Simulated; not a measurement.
## B_N (0) in a 126-atom cell of Si3N4 (P6_3/m)

Aim: the structure, spin and electronic states of B_N in Si3N4 (P6_3/m) with charge 0. The model is a cell of 126 host atoms with 1 N taken out and 1 B put in.

Calculated with an electronic-structure code; plane-wave PAW DFT, PBEsol; relaxation and single points of a defect supercell.

**1. The structure**

The cell holds 126 atoms: 54 Si, 71 N and 1 B. Cell: a = 13.206 Å, b = 13.206 Å, c = 8.731 Å, α = 90.0°, β = 90.0°, γ = 120.0°. It derives from Si3N4 (space group P6_3/m). Nearest the centre at fractional (0.576, 0.453, 0.583): B83 at 0.00 Å, Si101 at 1.74 Å, Si59 at 1.74 Å, Si56 at 1.74 Å, N62 at 2.78 Å, N123 at 2.82 Å, N81 at 2.82 Å, N116 at 2.82 Å.

Screening for the image-charge correction: ε∞ = (4.29, 4.29, 4.37), ε0 = (8.29, 8.29, 8.25), from a response run on this crystal (DFPT, PBEsol) at that run's own cell.

The cell's shortest repeat is 8.7 Å.

The run is spin-polarised, with the moment locked to 2 μB.

**2. Relaxation, PBEsol**

Each atom starts 0.05 Å or so off its site in a random direction: a symmetric start keeps its symmetry, and would miss off-centre moves and Jahn–Teller distortions. Forces are taken at one point at (¼, ¼, ¼). The moment is locked at 2 μB to get this spin state; other moments, where tried, are runs of their own.

The input, q0_M2.relax/input.yaml:

```yaml
crystal:
  lattice:
    - [11.43668588, 6.60297367, 0.0]
    - [-11.43668588, 6.60297367, 0.0]
    - [0.0, 0.0, 8.73076733]
  atoms:
    - { symbol: Si, position: [0.01950046, 0.80655545, 0.25] }
    - { symbol: Si, position: [0.3528338, 0.47322211, 0.25] }
    - { symbol: Si, position: [0.68616713, 0.13988878, 0.25] }
    - { symbol: Si, position: [0.21294502, 0.01950046, 0.08333333] }
    - { symbol: Si, position: [0.54627835, 0.68616713, 0.08333333] }
    - { symbol: Si, position: [0.87961168, 0.3528338, 0.08333333] }
    - { symbol: Si, position: [0.13988878, 0.45372165, 0.08333333] }
    - { symbol: Si, position: [0.47322211, 0.12038832, 0.08333333] }
    - { symbol: Si, position: [0.80655545, 0.78705498, 0.08333333] }
    - { symbol: Si, position: [0.19344455, 0.21294502, 0.25] }
    - { symbol: Si, position: [0.52677789, 0.87961168, 0.25] }
    - { symbol: Si, position: [0.86011122, 0.54627835, 0.25] }
    - { symbol: Si, position: [0.12038832, 0.6471662, 0.25] }
    - { symbol: Si, position: [0.45372165, 0.31383287, 0.25] }
    - { symbol: Si, position: [0.78705498, 0.98049954, 0.25] }
    - { symbol: Si, position: [0.31383287, 0.86011122, 0.08333333] }
    - { symbol: Si, position: [0.6471662, 0.52677789, 0.08333333] }
    - { symbol: Si, position: [0.98049954, 0.19344455, 0.08333333] }
    - { symbol: "N", position: [0.0, 0.66666667, 0.25] }
    - { symbol: "N", position: [0.33333333, 0.33333333, 0.25] }
    - { symbol: "N", position: [0.66666667, 0.0, 0.25] }
    - { symbol: "N", position: [0.0, 0.33333333, 0.08333333] }
    - { symbol: "N", position: [0.33333333, 0.0, 0.08333333] }
    - { symbol: "N", position: [0.66666667, 0.66666667, 0.08333333] }
    - { symbol: "N", position: [0.21345843, 0.45653274, 0.25] }
    - { symbol: "N", position: [0.54679176, 0.12319941, 0.25] }
    - { symbol: "N", position: [0.8801251, 0.78986608, 0.25] }
    - { symbol: "N", position: [0.09025902, 0.8801251, 0.08333333] }
    - { symbol: "N", position: [0.42359235, 0.54679176, 0.08333333] }
    - { symbol: "N", position: [0.75692569, 0.21345843, 0.08333333] }
    - { symbol: "N", position: [0.12319941, 0.57640765, 0.08333333] }
    - { symbol: "N", position: [0.45653274, 0.24307431, 0.08333333] }
    - { symbol: "N", position: [0.78986608, 0.90974098, 0.08333333] }
    - { symbol: "N", position: [0.21013392, 0.09025902, 0.25] }
    - { symbol: "N", position: [0.54346726, 0.75692569, 0.25] }
    - { symbol: "N", position: [0.87680059, 0.42359235, 0.25] }
    - { symbol: "N", position: [0.1198749, 0.21013392, 0.08333333] }
    - { symbol: "N", position: [0.45320824, 0.87680059, 0.08333333] }
    - { symbol: "N", position: [0.78654157, 0.54346726, 0.08333333] }
    - { symbol: "N", position: [0.24307431, 0.78654157, 0.25] }
    - { symbol: "N", position: [0.57640765, 0.45320824, 0.25] }
    - { symbol: "N", position: [0.90974098, 0.1198749, 0.25] }
    - { symbol: Si, position: [0.01950046, 0.80655545, 0.58333333] }
    - { symbol: Si, position: [0.3528338, 0.47322211, 0.58333333] }
    - { symbol: Si, position: [0.68616713, 0.13988878, 0.58333333] }
    - { symbol: Si, position: [0.21294502, 0.01950046, 0.41666667] }
    - { symbol: Si, position: [0.54627835, 0.68616713, 0.41666667] }
    - { symbol: Si, position: [0.87961168, 0.3528338, 0.41666667] }
    - { symbol: Si, position: [0.13988878, 0.45372165, 0.41666667] }
    - { symbol: Si, position: [0.47322211, 0.12038832, 0.41666667] }
    - { symbol: Si, position: [0.80655545, 0.78705498, 0.41666667] }
    - { symbol: Si, position: [0.19344455, 0.21294502, 0.58333333] }
    - { symbol: Si, position: [0.52677789, 0.87961168, 0.58333333] }
    - { symbol: Si, position: [0.86011122, 0.54627835, 0.58333333] }
    - { symbol: Si, position: [0.12038832, 0.6471662, 0.58333333] }
    - { symbol: Si, position: [0.45372165, 0.31383287, 0.58333333] }
    - { symbol: Si, position: [0.78705498, 0.98049954, 0.58333333] }
    - { symbol: Si, position: [0.31383287, 0.86011122, 0.41666667] }
    - { symbol: Si, position: [0.6471662, 0.52677789, 0.41666667] }
    - { symbol: Si, position: [0.98049954, 0.19344455, 0.41666667] }
    - { symbol: "N", position: [0.0, 0.66666667, 0.58333333] }
    - { symbol: "N", position: [0.33333333, 0.33333333, 0.58333333] }
    - { symbol: "N", position: [0.66666667, 0.0, 0.58333333] }
    - { symbol: "N", position: [0.0, 0.33333333, 0.41666667] }
    - { symbol: "N", position: [0.33333333, 0.0, 0.41666667] }
    - { symbol: "N", position: [0.66666667, 0.66666667, 0.41666667] }
    - { symbol: "N", position: [0.21345843, 0.45653274, 0.58333333] }
    - { symbol: "N", position: [0.54679176, 0.12319941, 0.58333333] }
    - { symbol: "N", position: [0.8801251, 0.78986608, 0.58333333] }
    - { symbol: "N", position: [0.09025902, 0.8801251, 0.41666667] }
    - { symbol: "N", position: [0.42359235, 0.54679176, 0.41666667] }
    - { symbol: "N", position: [0.75692569, 0.21345843, 0.41666667] }
    - { symbol: "N", position: [0.12319941, 0.57640765, 0.41666667] }
    - { symbol: "N", position: [0.45653274, 0.24307431, 0.41666667] }
    - { symbol: "N", position: [0.78986608, 0.90974098, 0.41666667] }
    - { symbol: "N", position: [0.21013392, 0.09025902, 0.58333333] }
    - { symbol: "N", position: [0.54346726, 0.75692569, 0.58333333] }
    - { symbol: "N", position: [0.87680059, 0.42359235, 0.58333333] }
    - { symbol: "N", position: [0.1198749, 0.21013392, 0.41666667] }
    - { symbol: "N", position: [0.45320824, 0.87680059, 0.41666667] }
    - { symbol: "N", position: [0.78654157, 0.54346726, 0.41666667] }
    - { symbol: "N", position: [0.24307431, 0.78654157, 0.58333333] }
    - { symbol: B, position: [0.57640765, 0.45320824, 0.58333333] }
    - { symbol: "N", position: [0.90974098, 0.1198749, 0.58333333] }
    - { symbol: Si, position: [0.01950046, 0.80655545, 0.91666667] }
    - { symbol: Si, position: [0.3528338, 0.47322211, 0.91666667] }
    - { symbol: Si, position: [0.68616713, 0.13988878, 0.91666667] }
    - { symbol: Si, position: [0.21294502, 0.01950046, 0.75] }
    - { symbol: Si, position: [0.54627835, 0.68616713, 0.75] }
    - { symbol: Si, position: [0.87961168, 0.3528338, 0.75] }
    - { symbol: Si, position: [0.13988878, 0.45372165, 0.75] }
    - { symbol: Si, position: [0.47322211, 0.12038832, 0.75] }
    - { symbol: Si, position: [0.80655545, 0.78705498, 0.75] }
    - { symbol: Si, position: [0.19344455, 0.21294502, 0.91666667] }
    - { symbol: Si, position: [0.52677789, 0.87961168, 0.91666667] }
    - { symbol: Si, position: [0.86011122, 0.54627835, 0.91666667] }
    - { symbol: Si, position: [0.12038832, 0.6471662, 0.91666667] }
    - { symbol: Si, position: [0.45372165, 0.31383287, 0.91666667] }
    - { symbol: Si, position: [0.78705498, 0.98049954, 0.91666667] }
    - { symbol: Si, position: [0.31383287, 0.86011122, 0.75] }
    - { symbol: Si, position: [0.6471662, 0.52677789, 0.75] }
    - { symbol: Si, position: [0.98049954, 0.19344455, 0.75] }
    - { symbol: "N", position: [0.0, 0.66666667, 0.91666667] }
    - { symbol: "N", position: [0.33333333, 0.33333333, 0.91666667] }
    - { symbol: "N", position: [0.66666667, 0.0, 0.91666667] }
    - { symbol: "N", position: [0.0, 0.33333333, 0.75] }
    - { symbol: "N", position: [0.33333333, 0.0, 0.75] }
    - { symbol: "N", position: [0.66666667, 0.66666667, 0.75] }
    - { symbol: "N", position: [0.21345843, 0.45653274, 0.91666667] }
    - { symbol: "N", position: [0.54679176, 0.12319941, 0.91666667] }
    - { symbol: "N", position: [0.8801251, 0.78986608, 0.91666667] }
    - { symbol: "N", position: [0.09025902, 0.8801251, 0.75] }
    - { symbol: "N", position: [0.42359235, 0.54679176, 0.75] }
    - { symbol: "N", position: [0.75692569, 0.21345843, 0.75] }
    - { symbol: "N", position: [0.12319941, 0.57640765, 0.75] }
    - { symbol: "N", position: [0.45653274, 0.24307431, 0.75] }
    - { symbol: "N", position: [0.78986608, 0.90974098, 0.75] }
    - { symbol: "N", position: [0.21013392, 0.09025902, 0.91666667] }
    - { symbol: "N", position: [0.54346726, 0.75692569, 0.91666667] }
    - { symbol: "N", position: [0.87680059, 0.42359235, 0.91666667] }
    - { symbol: "N", position: [0.1198749, 0.21013392, 0.75] }
    - { symbol: "N", position: [0.45320824, 0.87680059, 0.75] }
    - { symbol: "N", position: [0.78654157, 0.54346726, 0.75] }
    - { symbol: "N", position: [0.24307431, 0.78654157, 0.91666667] }
    - { symbol: "N", position: [0.57640765, 0.45320824, 0.91666667] }
    - { symbol: "N", position: [0.90974098, 0.1198749, 0.91666667] }
  host:
    repeats: [1, 1, 3]
    atoms:
      - { symbol: Si, position: [0.01950046, 0.80655545, 0.75] }
      - { symbol: Si, position: [0.3528338, 0.47322211, 0.75] }
      # ... 40 more atoms of the perfect host
basis:
  ecutwfc: 420
  xc_grid: 2
hamiltonian:
  xc: pbesol
  pseudopotentials: { kind: paw, paw: { folder: soft_1 }, xc_functional: pbe }
kpoints:
  mp_grid: { grid: [1, 1, 1], shift: [0.25, 0.25, 0.25] }
magnetization:
  spin_polarized: true
  initial_magnetization: 2
  spin_locking: { lock_magnetization: hard }
scf:
  occupations: { method: fixed }
  max_iter: 80
output:
  forces: true
  charged_corrections:
    epsilon: [4.29, 4.29, 4.37]
    static_epsilon: [8.29, 8.29, 8.25]
    defect_position: [0.576408, 0.453208, 0.583333]
relax:
  f_tol: 0.02
  max_steps: 80
  random_displacement: { amplitude: 0.05, seed: 8599 }
checkpoint:
  write: "../q0_M2.relax.run"
  compress: false
  write_wavefunctions: true
  write_every: 100000
```

Started as:

```
dft run input.yaml --threads 4 --pin off --max-ram 15073MiB --backend cpu --events-out ev --progress --plain --runs-dir out
```

Numbers of over 12 decimals in the logs are rounded to 6 here.

The log of the run:

```text
[... repeated set-up lines and file paths are left out, and long positions are rounded to six places ...]
Engine: dft, aarch64-unknown-linux-gnu
Pseudopotentials: kind: paw
Pseudopotential: Si, paw, valence charge 4, recommended cutoff 420 eV (normal), soft_1/Si.paw
Pseudopotential: N, paw, valence charge 5, recommended cutoff 420 eV (normal), soft_1/N.paw
Pseudopotential: B, paw, valence charge 3, recommended cutoff 420 eV (normal), soft_1/B.paw
Functional definition: PBEsol
  exchange = pbesol_x
  correlation = pbesol_c
Crystal: 126 atoms, lattice volume = 1318.628 Å³
Basis set: ecut = 420 eV, 25805 PW (Γ), exchange–correlation on 180×180×120 points (8 copies of the dense FFT grid, shifted against one another)
Bands: 414, of which v1, the nominal top of the filled ones, is band 287 counted from 1 (286 counted from 0)
Symmetry: 1 space group operations
k-points: 1
Non-local potential: Si, projectors of the file, l = 0: 2, l = 1: 2, l = 2: 1
Non-local potential: N, projectors of the file, l = 0: 2, l = 1: 2, l = 2: 1
Non-local potential: B, projectors of the file, l = 0: 2, l = 1: 2, l = 2: 1
PAW form: soft (Blöchl's): semilocal exchange-correlation on the pseudo side does not see the compensation charge
PAW frozen core: Si, regenerated for the run's functional, and the local potential with it (the file was generated under x = pbe(κ = 0.804, μ = 0.219515), c = pbe(β = 0.066725))
PAW frozen core: N, regenerated for the run's functional, and the local potential with it (the file was generated under x = pbe(κ = 0.804, μ = 0.219515), c = pbe(β = 0.066725))
PAW frozen core: B, regenerated for the run's functional, and the local potential with it (the file was generated under x = pbe(κ = 0.804, μ = 0.219515), c = pbe(β = 0.066725))
PAW one-centre angular grid: Si, 110 points (default); XC on 64 Gauss nodes
PAW one-centre angular grid: N, 110 points (default); XC on 64 Gauss nodes
PAW one-centre angular grid: B, 110 points (default); XC on 64 Gauss nodes
Initial density: superposition of atomic densities (chi_scale 0.1, normalization cell, long waves kept (reshape's long-wave potential 0.31 eV rms))
Starting moments: Σ|m| = 2 μB on 126 of 126 sites
Initial wavefunctions: pseudopotential atomic-orbital guess
Functional: x = pbesol(κ = 0.804, μ = 0.123457), c = pbesol(β = 0.046)
SCF iter   1: F=—  HF=-60825.740754 eV  |F-HF|=—  |Δ(HF+E_count)|=         —  Δρ=7.41e-2 (↑7.41e-2 ↓7.28e-2)  dr2=3.23e2  dr2_m=8.46e-2  M=2.000 μB ∫|m|=2.010 μB  β_m=0.30  ethr=3.10e-3  ⟨swp⟩=7.0  Hψ=3298  notcnv=0  defer=246
preconditioner: auto → Resta (q_TF=auto, 2.375 Å⁻¹)  ε∞=3.6  [insulator: Δε(μ)=0.079 eV  Ē_g=15.251 eV  n_scr=282 (ndim 8)  ℏωp=24.5 eV  f_vac=0.009  ε∞_Penn≈3.6]
spin=Collinear: Resta preconditioning applied to the charge; magnetization (m = ρ↑ − ρ↓) channel mixes plain (no charge-response kernel on spin).
SCF iter   2: F=—  HF=-60750.333834 eV  |F-HF|=—  |Δ(HF+E_count)|=    7.54e1  Δρ=3.85e-2 (↑3.85e-2 ↓3.81e-2)  dr2=8.24e1  dr2_m=1.38e-1  M=2.000 μB ∫|m|=2.045 μB  β_m=0.44  ethr=3.10e-3  ⟨swp⟩=3.5  Hψ=1428  notcnv=0  defer=248
SCF iter   3: F=—  HF=-60727.137937 eV  |F-HF|=—  |Δ(HF+E_count)|=    2.32e1  Δρ=1.42e-2 (↑1.40e-2 ↓1.42e-2)  dr2=5.65e0  dr2_m=6.10e-2  M=2.000 μB ∫|m|=2.150 μB  β_m=0.66  ethr=3.10e-3  ⟨swp⟩=3.0  Hψ=1713  notcnv=0  defer=250
SCF iter   4: F=—  HF=-60726.594966 eV  |F-HF|=—  |Δ(HF+E_count)|=   5.43e-1  Δρ=7.17e-3 (↑4.01e-3 ↓7.17e-3)  dr2=2.29e0  dr2_m=8.26e-2  M=2.000 μB ∫|m|=2.077 μB  β_m=0.57  ethr=9.84e-4  ⟨swp⟩=4.0  Hψ=1450  notcnv=0  defer=250
SCF iter   5: F=—  HF=-60726.266245 eV  |F-HF|=—  |Δ(HF+E_count)|=   3.29e-1  Δρ=2.35e-3 (↑1.29e-3 ↓2.35e-3)  dr2=1.83e-1  dr2_m=8.72e-3  M=2.000 μB ∫|m|=2.064 μB  β_m=0.56  ethr=3.99e-4  ⟨swp⟩=3.0  Hψ=955  notcnv=0  defer=250
[...]
relax step   8: F+E_penalty+E_count = -60731.92159709 eV  Δ(F+E_penalty+E_count) = -6.292e-4 eV  max|allowed force component| = 2.403e-2 eV/Å  Δτ_max = 0.0100 Å  (8 SCF iters, accepted)
relax step   9: F+E_penalty+E_count = -60731.92167076 eV  Δ(F+E_penalty+E_count) = -7.367e-5 eV  max|allowed force component| = 1.305e-2 eV/Å  Δτ_max = 0.0015 Å  (7 SCF iters, accepted)
NSCF: frozen V_eff on 1 k-points
[...]
SCF converged after 7 iterations
Stability checked in part: among states of this total moment the steps that led to this state did not find it unstable. No probe was made; neither looks for a lower state of another moment (fixed_total_moment; see scf.lower_state_search)
Magnetization: 2.0000 μB (288.0000 up, 286.0000 down)
Absolute magnetization: 2.0720 μB (∫|ρ↑−ρ↓|, with the PAW one-centre terms)
Spin contamination: 0.0045 ħ² per cell (⟨S²⟩ above its minimum at these occupations)
Per-site moments (μB) at R_I (Å): [(0.000103549, 0.714292), (0.00039524, 0.714019), (1.0838718076341678e-5, 0.715130), [... 123 left out ...]
Free energy (F): -60731.921671 eV
Harris-Foulkes:  -60731.921671 eV  (|F-HF|=4.22e-10)
Internal energy: -60731.921671 eV  (E = F + TS)
E sigma→0 (E₀):  -60731.921671 eV
Fermi energy:    8.829372 (↑ 9.359005, ↓ 8.015710) eV
--- Per-component energies (eV) ---
  E_band       = 487.884026
  E_kinetic    = 11878.270291
  E_local      = -18206.321691  (includes V_loc(G=0)·N_el)
  E_nonlocal   = 3650.910217
  E_hartree    = 6422.163374
  E_xc         = -7350.256410
  E_vxc        = -8098.282750  (∫ρ·V_xc dr)
  E_paw        = -35747.623612  (= ΣΔE_a)
  E_vpaw       = -1581.082377  (= ΣTr[D̂ρ^β])
  E_aug_tail   = 0.063727  (compensation charges beyond the density's cutoff)
  E_ewald      = -21382.841572
  E_core_change = 3.714005  (= ΣΔE_core)
  E_smearing   = -0.000000  (= −TS)
  E_closure    = 0.000000  (closes the sum)
  Σ components = -60731.921671   (vs F -60731.921671, Δ=0.00e0)
--- Forces (eV/Å), atoms counted from 1 ---
  atom   1  Si     0.00050436     0.00153311     0.00114409
  atom   2  Si    -0.00099747     0.00082753    -0.00140709
  [... 53 atoms left out ...]
  atom  56  Si    -0.00139724     0.00945989    -0.00258551
  [... 2 atoms left out ...]
  atom  59  Si     0.00270586     0.00995950     0.00209481
  [... 2 atoms left out ...]
  atom  62  N     -0.00293988    -0.00634470    -0.00138894
  [... 11 atoms left out ...]
  atom  74  N      0.00177474    -0.00139354    -0.00191030
  [... 6 atoms left out ...]
  atom  81  N     -0.00165204    -0.00411206     0.00018123
  [... 1 atom left out ...]
  atom  83  B      0.00042097    -0.01304839     0.00213487
  [... 17 atoms left out ...]
  atom 101  Si     0.00206051     0.01281061    -0.00183825
  [... 6 atoms left out ...]
  atom 108  N      0.00202890    -0.00150457     0.00036504
  [... 7 atoms left out ...]
  atom 116  N      0.00283651    -0.00206569     0.00312515
  [... 6 atoms left out ...]
  atom 123  N     -0.00156292    -0.00196818    -0.00118985
  [... 3 atoms left out ...]
  max |Σ_I F_I| component: 6.19e-6 eV/Å
--- Band table (eV) ---
  k-point 0 ↑: bands = ["-9.8606", "-9.7031", "-9.6508", "-9.2261", [... 406 left out ...] "17.1565", "17.1735", "17.1801", "17.2014"]
  k-point 0 ↓: bands = ["-9.8531", "-9.7001", "-9.6330", "-9.2175", [... 406 left out ...] "17.1689", "17.1963", "17.1983", "17.2227"]
--- Relaxed structure (9 steps of the walk, 7 accepted, 0 SCFs on fresh bases) ---
  F+E_penalty+E_count = -60731.92167076 eV   max|allowed force component| = 1.305e-2 eV/Å
  atoms:
    - { symbol: Si, position: [0.020791, 0.806982, 0.250641] }
    - { symbol: Si, position: [0.352709, 0.472833, 0.249945] }
    [... 53 atoms left out ...]
    - { symbol: Si, position: [0.438135, 0.300200, 0.577025] }
    [... 2 atoms left out ...]
    - { symbol: Si, position: [0.650590, 0.529809, 0.409403] }
    [... 2 atoms left out ...]
    - { symbol: N, position: [0.322891, 0.327247, 0.581623] }
    [... 11 atoms left out ...]
    - { symbol: N, position: [0.445632, 0.232694, 0.409435] }
    [... 6 atoms left out ...]
    - { symbol: N, position: [0.790378, 0.547483, 0.415924] }
    [... 1 atom left out ...]
    - { symbol: B, position: [0.567305, 0.450796, 0.588411] }
    [... 17 atoms left out ...]
    - { symbol: Si, position: [0.654670, 0.534396, 0.758075] }
    [... 6 atoms left out ...]
    - { symbol: N, position: [0.670437, 0.673213, 0.758367] }
    [... 7 atoms left out ...]
    - { symbol: N, position: [0.448229, 0.236316, 0.749499] }
    [... 6 atoms left out ...]
    - { symbol: N, position: [0.793382, 0.550110, 0.754183] }
    [... 3 atoms left out ...]
```

Run time: 11 min. Hardware: 4 threads of Arm Neoverse V1, shared host; peak memory 5.5 GiB.

Step by step:

```csv
step,energy less that of the first step (eV),largest force component (eV/Å)
1,0.0000,4.8170
2,-3.6829,2.4741
3,-5.5673,0.4823
4,-5.5584,0.9109
5,-5.6212,0.0827
6,-5.6237,0.0327
7,-5.6217,0.1479
8,-5.6244,0.0240
9,-5.6244,0.0130
```

Relaxation steps 4, 7 were tried and not accepted.

The atoms that moved most (Å, from the sites as typed, ahead of the random displacement, the mean shift of all atoms taken out):

| atom | dx | dy | dz | length |
| --- | --- | --- | --- | --- |
| Si56 | -0.022 | -0.193 | -0.057 | 0.203 |
| N74 | -0.005 | -0.141 | -0.065 | 0.155 |
| N62 | -0.049 | -0.109 | -0.017 | 0.121 |
| Si101 | -0.001 | 0.100 | 0.068 | 0.121 |
| B83 | -0.076 | -0.076 | 0.042 | 0.116 |
| N108 | -0.031 | 0.068 | 0.071 | 0.103 |
| N116 | -0.017 | -0.100 | -0.007 | 0.101 |
| N123 | 0.003 | 0.089 | 0.034 | 0.095 |

The largest force component ends at 0.0130 eV/Å, within the tolerance of 0.02 eV/Å. The energy fell by 5.62 eV, counted from the randomly displaced start.

Neighbours of B83 at the end:

```
 atom  distance (Å)
Si101         1.863
 Si56         1.866
 Si59         1.896
  N62         2.796
 N116         2.832
 N125         2.899
  N66         2.937
 N108         2.947
  N74         2.948
 N123         2.969
  N81         2.969
 Si44         2.971
  N41         2.986
```

(Continued in part 2 of 2.)

[Logs are printed without paths, hosts, clocks, repeated set-up lines and the standing remarks that a program may print on its own settings, such as how far it seeks lower states.]

[Hosts, paths, dates, database ids (printed as entryN), source tags and the programs' standing remarks are cut or masked in the printed files.]

[A defect's name tells the site on which it was built; relaxed atoms can leave that site.]

[For some hosts the program warned that the k-mesh of the response run may be too coarse for force constants and the static dielectric constant; such warnings are not shown here.]
